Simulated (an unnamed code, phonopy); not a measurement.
**Quasi-harmonic thermodynamics of K (Im-3m)**

It takes space group Im-3m (No. 229, cubic). The conventional cell has a = 5.215 Å, b = 5.215 Å, c = 5.215 Å, α = 90.00°, β = 90.00°, γ = 90.00°. Nearest to K lie 8 K at 4.52 Å.

```yaml
method: DFT PBEsol, scalar-relativistic, plane waves, PAW
program: the unnamed code and phonopy 4.10.0
settings_of_one_run: cutoff 550 eV, 12×12×12 k-mesh, Methfessel-Paxton occupations, smearing width 0.2 eV, search for lower states off, highest temperature 300 K, menu sort converge, 4×4×4 q-mesh, PAW set soft 2
cost: 7 runs, 1.5 h in all on 4 threads of Arm Neoverse V2, shared host (the runs of this entry)
notes: The database entry behind the starting cell lists a temperature near 5 K. The program’s warnings: thermal expansion settings.
settings_of_these_figures: PBEsol, 550 eV, k 12×12×12, q 4×4×4
volume_expansion_coefficient_at_298_k: 259.9 1e-6/K
c_p_at_298_k: 27.96 J/mol-atom/K
entropy_at_298_k: 64.50 J/mol-atom/K
isothermal_bulk_modulus_at_298_k: 2.813 GPa
grueneisen_parameter_at_298_k: 1.316
volume_at_298_k: 75.8 Å³/atom
principal_linear_expansion_coefficients_at_298_k: 86.65, 86.65, 86.65 1e-6/K
```

Near room temperature K expands by 260 × 10⁻⁶/K in volume by PBEsol, with C_P = 28.0 J/(mol K) per mole of atoms and B_T = 2.81 GPa. C_P at room temperature is 112 % of the classical 3R an atom; C_V is 102 %, and the rest is expansion work. In this metal the study includes the electrons' free energy, which adds a term that grows with temperature, so the heat capacities need not level off at 3R.

[Logs are printed without paths, hosts, clocks, repeated set-up lines and the standing remarks that a program may print on its own settings, such as how far it seeks lower states.]

[Hosts, paths, dates, database ids (printed as entryN), source tags and the programs' standing remarks are cut or masked in the printed files.]

[A step with changed settings may run another functional than the one named; its input shows which.]

[Pressures of single members of a volume series are the stress at the run's cutoff; with an incomplete basis they can lie off −dE/dV of the same runs, and they are not shown converged.]
